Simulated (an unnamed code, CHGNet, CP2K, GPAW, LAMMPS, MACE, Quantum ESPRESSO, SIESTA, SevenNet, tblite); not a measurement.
## Running glassy 54P2O5-23K2O-23MgO (mol %) (64 atoms) with CP2K

How do the settings of CP2K change the result for glassy 54P2O5-23K2O-23MgO (mol %) (64 atoms)? A plane-wave run serves as the yardstick.

Main program and level: CP2K 2026.2; the method is named at each step.

## 1. Set-up

The cell holds 64 atoms: 14 P, 6 K, 3 Mg and 41 O. Its edges and angles: a = 9.764 Å, b = 9.764 Å, c = 9.764 Å, α = 90.0°, β = 90.0°, γ = 90.0°. 64 atoms (14 P, 6 K, 3 Mg, 41 O) placed at random at 2.49 g/cm³, melted at 4000 K for 10 ps at fixed volume with the Morse and Coulomb pair potential with partial charges (Pedone, Malavasi, Menziani, Cormack and Segre, J. Phys. Chem. B 110, 11780 (2006)). Quenched from 4000 K to 300 K at 6 K/ps and fixed volume, held 10 ps at zero pressure, then minimised at fixed cell.

The yardstick, on the same geometry:

```
method                                           : Kohn-Sham DFT, PBE, PAW, plane waves (unnamed code); cutoff 420 eV, Γ point, fermi-dirac smearing of 0.05 eV; PAW set soft_2
r.m.s. force component                           : 1.273 eV/Å
longest force                                    : 6.469 eV/Å
pressure                                         : 3.679 GPa
gap (highest filled to lowest empty level) : 3.537 eV
SCF cycles                                       : 9
time                                             : 13 s on 4 threads of AMD EPYC 7R13 (Zen 3), shared host
CPU time                                         : 43 s
```

## 2. PBE, DZVP-MOLOPT-SR, 1200/50 Ry, OT DIIS

Method: Kohn-Sham DFT, PBE, GTH-PBE pseudopotentials, Gaussian and plane waves, DZVP-MOLOPT-SR-GTH, orbital transformation.

Contents of input.inp:

```
&GLOBAL
  PROJECT cell
  RUN_TYPE ENERGY_FORCE
  PRINT_LEVEL LOW
&END GLOBAL
&FORCE_EVAL
  METHOD QS
  STRESS_TENSOR ANALYTICAL
  &DFT
    BASIS_SET_FILE_NAME BASIS_MOLOPT
    POTENTIAL_FILE_NAME GTH_POTENTIALS
    &MGRID
      CUTOFF 1200
      REL_CUTOFF 50
      NGRIDS 5
    &END MGRID
    &QS
      EPS_DEFAULT 1.0E-12
    &END QS
    &SCF
      SCF_GUESS ATOMIC
      EPS_SCF 1.0E-06
      MAX_SCF 30
      &OT
        MINIMIZER DIIS
        PRECONDITIONER FULL_ALL
        ENERGY_GAP 0.001
      &END OT
      &OUTER_SCF
        EPS_SCF 1.0E-06
        MAX_SCF 8
      &END OUTER_SCF
      &PRINT
        &RESTART OFF
        &END RESTART
      &END PRINT
    &END SCF
    &XC
      &XC_FUNCTIONAL PBE
      &END XC_FUNCTIONAL
    &END XC
    &PRINT
      &MULLIKEN ON
      &END MULLIKEN
      &HIRSHFELD ON
        SHAPE_FUNCTION DENSITY
      &END HIRSHFELD
      &MO_CUBES
        NHOMO 1
        NLUMO 4
        WRITE_CUBE F
      &END MO_CUBES
    &END PRINT
  &END DFT
  &SUBSYS
    &CELL
      A 9.76442 0.00000 0.00000
      B 0.00000 9.76442 0.00000
      C 0.00000 0.00000 9.76442
    &END CELL
    &COORD
      SCALED
      P 0.58624 0.11910 0.04195
      P 0.68347 0.41500 0.07188
      P 0.92381 0.42807 0.86267
      P 0.95038 0.78677 0.20066
      P 0.78533 0.24131 0.64908
      P 0.30080 0.00149 0.09302
      P 0.53568 0.57800 0.50153
      P 0.67954 0.97703 0.77472
      P 0.28366 0.19194 0.69372
      P 0.20483 0.88369 0.67406
      P 0.44126 0.28191 0.43063
      P 0.47976 0.66104 0.05823
      P 0.37400 0.63446 0.76122
      P 0.00645 0.08602 0.09407
      K 0.95527 0.49802 0.51116
      K 0.59208 0.90802 0.35318
      K 0.09303 0.44424 0.21602
      K 0.28730 0.36844 0.03700
      K 0.87019 0.77286 0.56823
      K 0.10105 0.11487 0.42687
      Mg 0.77369 0.21139 0.31351
      Mg 0.27161 0.76346 0.33497
      Mg 0.93523 0.75846 0.86834
      O 0.92926 0.10263 0.96443
      O 0.45309 0.68117 0.42044
      O 0.44296 0.64686 0.90241
      O 0.48295 0.43432 0.45554
      O 0.62247 0.05202 0.90423
      O 0.48262 0.59993 0.65141
      O 0.87477 0.32528 0.75057
      O 0.60467 0.28008 0.03475
      O 0.64808 0.30952 0.65885
      O 0.84499 0.23686 0.50745
      O 0.96432 0.18026 0.20798
      O 0.79157 0.43236 0.95914
      O 0.56469 0.20041 0.38981
      O 0.35613 0.62730 0.14243
      O 0.43624 0.08359 0.07574
      O 0.58234 0.53588 0.07346
      O 0.76316 0.09182 0.70054
      O 0.30509 0.76945 0.71834
      O 0.35678 0.22388 0.82350
      O 0.26945 0.52457 0.76010
      O 0.07209 0.86083 0.74914
      O 0.91649 0.70965 0.07078
      O 0.68710 0.58837 0.49602
      O 0.14582 0.25055 0.66134
      O 0.18458 0.86347 0.52129
      O 0.83885 0.80598 0.30338
      O 0.29998 0.94260 0.23536
      O 0.03679 0.38769 0.95629
      O 0.37113 0.22576 0.56279
      O 0.25810 0.03197 0.69228
      O 0.54749 0.79392 0.08726
      O 0.56738 0.93438 0.67955
      O 0.76597 0.85674 0.81328
[... 4 atom lines left out ...]
      O 0.16736 0.09097 0.07985
      O 0.07292 0.72043 0.26973
      O 0.93574 0.56521 0.79333
      O 0.74506 0.39271 0.20918
    &END COORD
    &KIND P
      BASIS_SET DZVP-MOLOPT-SR-GTH-q5
      POTENTIAL GTH-PBE-q5
    &END KIND
    &KIND K
      BASIS_SET DZVP-MOLOPT-SR-GTH-q9
      POTENTIAL GTH-PBE-q9
    &END KIND
    &KIND Mg
      BASIS_SET DZVP-MOLOPT-SR-GTH-q10
      POTENTIAL GTH-PBE-q10
    &END KIND
    &KIND O
      BASIS_SET DZVP-MOLOPT-SR-GTH-q6
      POTENTIAL GTH-PBE-q6
    &END KIND
  &END SUBSYS
  &PRINT
    &FORCES ON
    &END FORCES
    &STRESS_TENSOR ON
    &END STRESS_TENSOR
  &END PRINT
&END FORCE_EVAL
```

The run is started by

```console
$ OMP_NUM_THREADS=2 cp2k.psmp -i input.inp > output.txt
```

Numbers of over 12 decimals in the logs are rounded to 6 here.

Log:

```text
CP2K| version string:                                       CP2K version 2026.2
 CP2K| Input file name                                                 input.inp
 GLOBAL| Basis set file name                                        BASIS_MOLOPT
 GLOBAL| Potential file name                                      GTH_POTENTIALS
 GLOBAL| Run type                                                   ENERGY_FORCE
 GLOBAL| Total number of message passing processes                             1
 GLOBAL| Number of threads for this process                                    2
 TOTAL NUMBERS AND MAXIMUM NUMBERS
  Total number of            - Atomic kinds:                                   4
                             - Atoms:                                         64
                             - Shell sets:                                    64
                             - Shells:                                       326
                             - Primitive Cartesian functions:                318
                             - Cartesian basis functions:                    887
                             - Spherical basis functions:                    826
  Maximum angular momentum of- Orbital basis functions:                        2
                             - Local part of the GTH pseudopotential:          2
                             - Non-local part of the GTH pseudopotential:      3
 SCF PARAMETERS         Density guess:                                    ATOMIC
                        max_scf:                                              30
                        eps_scf:                                        1.00E-06
                        Outer loop SCF in use
                        eps_scf                                         1.00E-06
                        max_scf                                                8
 Extrapolation method: initial_guess
 Number of electrons:                                                        400
[... lines left out ...]
  Step     Update method      Convergence         Total energy    Change
[... lines left out ...]
  Total energy:                                             -1110.728952
[... lines left out ...]
                                         using   7 DIIS vectors
                                         safer DIIS on
  Preconditioner : FULL_ALL            : diagonalization, state selective
  Precond_solver : DEFAULT
  stepsize       :    0.15000000                  energy_gap     :    0.00100000
  eps_taylor     :   0.10000E-15                  max_taylor     :             4
  ----------------------------------- OT ---------------------------------------
  Step     Update method      Convergence         Total energy    Change
[...]
7 OT DIIS     0.15E+00     0.00000463     -1110.7555674609 -1.18E-06
     8 OT DIIS     0.15E+00     0.00000098     -1110.7555676062 -1.45E-07
  *** SCF run converged in     8 steps ***
  Electronic density on regular grids:       -399.9999999999        0.0000000001
  Core density on regular grids:              399.9999999998       -0.0000000002
  Total charge density on r-space grids:       -0.0000000001
  Total charge density g-space grids:          -0.0000000001
  Overlap energy of the core charge distribution:               3.80041e-06
  Self energy of the core charge distribution:              -2713.971818
  Core Hamiltonian energy:                                    758.072613
  Hartree energy:                                            1068.986697
  Exchange-correlation energy:                               -223.843064
  Total energy:                                             -1110.755568
  outer SCF iter =    2 RMS gradient =   0.98E-06 energy =      -1110.7555676062
  outer SCF loop converged in   2 iterations or   38 steps
 !-----------------------------------------------------------------------------!
                     Mulliken Population Analysis
 #  Atom  Element  Kind  Atomic population                           Net charge
       1     P        1          4.181062                              0.818938
       2     P        1          4.207161                              0.792839
       3     P        1          4.216927                              0.783073
[...]
63     O        4          6.630601                             -0.630601
      64     O        4          6.523023                             -0.523023
 # Total charge                            400.000000                  0.000000
 !-----------------------------------------------------------------------------!
 !-----------------------------------------------------------------------------!
                           Hirshfeld Charges
  #Atom  Element  Kind  Ref Charge     Population                    Net charge
      1       P      1       5.000          4.391                         0.609
      2       P      1       5.000          4.404                         0.596
      3       P      1       5.000          4.460                         0.540
[...]
63       O      4       6.000          6.302                        -0.302
     64       O      4       6.000          6.285                        -0.285
  Total Charge                                                           -0.000
 !-----------------------------------------------------------------------------!
  Eigenvalues of the occupied subspace spin            1
      -2.67479943     -2.66173011     -2.65213243     -1.45256909
      -1.45040232     -1.44856578     -1.43924308     -1.43704367
      -1.43598355     -1.42944704     -1.42744693     -1.42685733
[...]
0.09225343      0.09539790      0.09821944      0.10006530
 Fermi Energy [eV] :    2.722915
  Using OT eigensolver for additional unoccupied orbitals spin            1
  Lowest Eigenvalues of the unoccupied subspace spin            1
 OT| Eigensolver reached convergence in 207 iterations
       0.22153927      0.25196183      0.27294703      0.28038038
 HOMO - LUMO gap [eV] :    3.305475
 ENERGY| Total FORCE_EVAL ( QS ) energy [hartree]          -1110.755568
 FORCES| Atomic forces [hartree/bohr]
 FORCES|   Atom     x               y               z               |f|
 FORCES|      1  5.16898940E-02 -2.36193375E-02  2.83658064E-02   6.35164327E-02
 FORCES|      2  2.62849218E-02 -3.96983940E-03  2.11321616E-02   3.39591666E-02
 FORCES|      3  3.82883634E-02 -2.53009329E-03  2.16258659E-02   4.40463191E-02
[...]
FORCES|     63 -7.10753065E-03  2.01935903E-02 -1.89739928E-02   2.86061267E-02
 FORCES|     64  1.01779397E-02  3.61488701E-03  1.48996954E-02   1.84026842E-02
 FORCES| Sum     2.03037859E-03  1.98681101E-02  4.77768717E-03
 FORCES| Total atomic force                                       2.05351048E-02
 STRESS| Analytical stress tensor [bar]
 STRESS|                        x                   y                   z
 STRESS|      x        4.48333605232E+04   1.36955282226E+03  -6.20378551450E+03
 STRESS|      y        1.36955282226E+03   5.55546043363E+04  -3.23110008586E+03
 STRESS|      z       -6.20378551450E+03  -3.23110008586E+03   4.24632715898E+04
 STRESS| 1/3 Trace                                             4.76170788164E+04
```

Hardware: 2 threads of AMD EPYC 7R13 (Zen 3), shared host.

Banners, paths, timers and routine set-up lines are dropped from the logs unmarked, and long logs keep their key lines alone; longer cuts are marked.

Compared with the plane-wave run:

```yaml
r_m_s_force_component: 1.394 eV/Å
r_m_s_difference_of_force_components: 158.7 meV/Å
longest_difference_of_force_vectors: 703.8 meV/Å
force_difference_over_r_m_s_force: 12.47 %
slope_of_forces_against_the_reference_s: 1.093
correlation_of_force_components: 0.9971
spacing_of_highest_filled_and_lowest_empty_level: 3.305 eV
gap_difference: -0.2314 eV
pressure: 4.762 GPa
pressure_difference: 1.083 GPa
```

Length of the force difference by element (eV/Å):

```csv
element,atoms,mean,most
K,6,0.068,0.13
Mg,3,0.67,0.70
O,41,0.14,0.29
P,14,0.39,0.63
```

Local excerpt of 11 atoms (numbers count through the whole input) about O48, picked at random; x, y, z are measured from there.

```csv
atom,x,y,z,distance (Å),Hirshfeld charge (e),Fx,Fy,Fz (eV/Å)
O48,0.00,0.00,0.00,0.00,-0.33,0.25,-0.52,-1.39
P10,0.20,0.20,1.49,1.52,0.53,-1.92,0.52,-1.04
Mg22,0.85,-0.98,-1.82,2.23,0.61,0.42,0.46,-0.93
O41,1.18,-0.92,1.92,2.44,-0.14,1.92,1.12,0.51
O53,0.72,1.65,1.67,2.45,-0.15,0.76,-2.43,0.13
O44,-1.10,-0.03,2.22,2.48,-0.31,-0.77,-0.23,0.62
K20,-0.82,2.45,-0.92,2.75,0.32,0.56,-0.27,0.20
O62,-1.09,-1.40,-2.46,3.03,-0.34,2.38,-1.14,1.33
O50,1.13,0.77,-2.79,3.11,-0.32,0.49,0.47,1.90
K19,-3.07,-0.88,0.46,3.23,0.36,-0.34,0.80,-0.42
O25,2.62,-1.78,-0.98,3.32,-0.33,-0.82,0.68,-0.62
```

Forces lie 12 % from the reference's.

The forces add up to 1.1 eV/Å instead of zero, usually a sign of too coarse a grid.

## 3. PBE, DZVP-MOLOPT-SR, 1200/50 Ry, TRS4 filter 1e-05, SCF 1e-06

Method: Kohn-Sham DFT, PBE, GTH-PBE pseudopotentials, Gaussian and plane waves, DZVP-MOLOPT-SR-GTH, linear-scaling purification of the density matrix.

input.inp, as its differences from that of step 2:

```diff
@@ -17,22 +17,14 @@
     &QS
-      EPS_DEFAULT 1.0E-12
+      EPS_DEFAULT 1.0E-10
+      LS_SCF T
     &END QS
-    &SCF
-      SCF_GUESS ATOMIC
+    &LS_SCF
+      PURIFICATION_METHOD TRS4
+      EPS_FILTER 1.0E-05
       EPS_SCF 1.0E-06
-      MAX_SCF 30
-      &OT
-        MINIMIZER DIIS
-        PRECONDITIONER FULL_ALL
-        ENERGY_GAP 0.001
-      &END OT
-      &OUTER_SCF
-        EPS_SCF 1.0E-06
-        MAX_SCF 8
-      &END OUTER_SCF
-      &PRINT
-        &RESTART OFF
-        &END RESTART
-      &END PRINT
-    &END SCF
+      MAX_SCF 60
+      S_PRECONDITIONER ATOMIC
+      MIXING_FRACTION 0.45
+      REPORT_ALL_SPARSITIES F
+    &END LS_SCF
     &XC
@@ -44,10 +36,2 @@
       &END MULLIKEN
-      &HIRSHFELD ON
-        SHAPE_FUNCTION DENSITY
-      &END HIRSHFELD
-      &MO_CUBES
-        NHOMO 1
-        NLUMO 4
-        WRITE_CUBE F
-      &END MO_CUBES
     &END PRINT
```

Log:

```text
CP2K| version string:                                       CP2K version 2026.2
 CP2K| Input file name                                                 input.inp
 GLOBAL| Basis set file name                                        BASIS_MOLOPT
 GLOBAL| Potential file name                                      GTH_POTENTIALS
[... lines left out ...]
 Re-scaling the density matrix to get the right number of electrons
[... lines left out ...]
 SCF run converged in    10 steps.
[... lines left out ...]
 ENERGY| Total FORCE_EVAL ( QS ) energy [hartree]          -1110.755400
[... lines left out ...]
 FORCES|      1  5.35468189E-02 -2.44827445E-02  3.07592940E-02   6.64289151E-02
 FORCES|      2  2.78118949E-02 -4.53199302E-03  2.37490724E-02   3.68518507E-02
 FORCES|      3  4.06794307E-02 -2.77563549E-03  2.28400351E-02   4.67352912E-02
[...]
FORCES|     63 -7.26436865E-03  2.03517351E-02 -1.92086832E-02   2.89125870E-02
 FORCES|     64  9.69458420E-03  4.06202332E-03  1.38705043E-02   1.74033298E-02
 FORCES| Sum     2.03038785E-03  1.98699818E-02  4.77757286E-03
 FORCES| Total atomic force                                       2.05368901E-02
 STRESS| Analytical stress tensor [bar]
 STRESS|                        x                   y                   z
 STRESS|      x        4.57273298800E+04   1.28631137908E+03  -6.66536704653E+03
 STRESS|      y        1.28631137908E+03   5.71134903747E+04  -3.11649444989E+03
 STRESS|      z       -6.66536704653E+03  -3.11649444989E+03   4.34722546821E+04
 STRESS| 1/3 Trace                                             4.87710249789E+04
```

Against the reference:

```yaml
r_m_s_force_component: 1.413 eV/Å
r_m_s_difference_of_force_components: 178.7 meV/Å
longest_difference_of_force_vectors: 741.8 meV/Å
force_difference_over_r_m_s_force: 14.04 %
slope_of_forces_against_the_reference_s: 1.107
correlation_of_force_components: 0.9966
pressure: 4.877 GPa
pressure_difference: 1.198 GPa
energy_less_the_same_level_run_s: 0.0713 meV/atom
r_m_s_force_difference_from_the_same_level_run: 40.81 meV/Å
```

Against the first run (12 %), the force difference from the reference is 14 % (10 SCF steps against 38).

The forces add up to 1.1 eV/Å instead of zero, usually a sign of too coarse a grid.

(Part 1 of 2 ends here.)

[Also dropped from logs without a mark: logging warnings of Python, and SIESTA's first energy breakdown and zero terms.]

[Logs are printed without paths, hosts, clocks, repeated set-up lines and the standing remarks that a program may print on its own settings, such as how far it seeks lower states.]

[Hosts, paths, dates, database ids (printed as entryN), source tags and the programs' standing remarks are cut or masked in the printed files.]

[This study's Quantum ESPRESSO runs used version 7.5.]
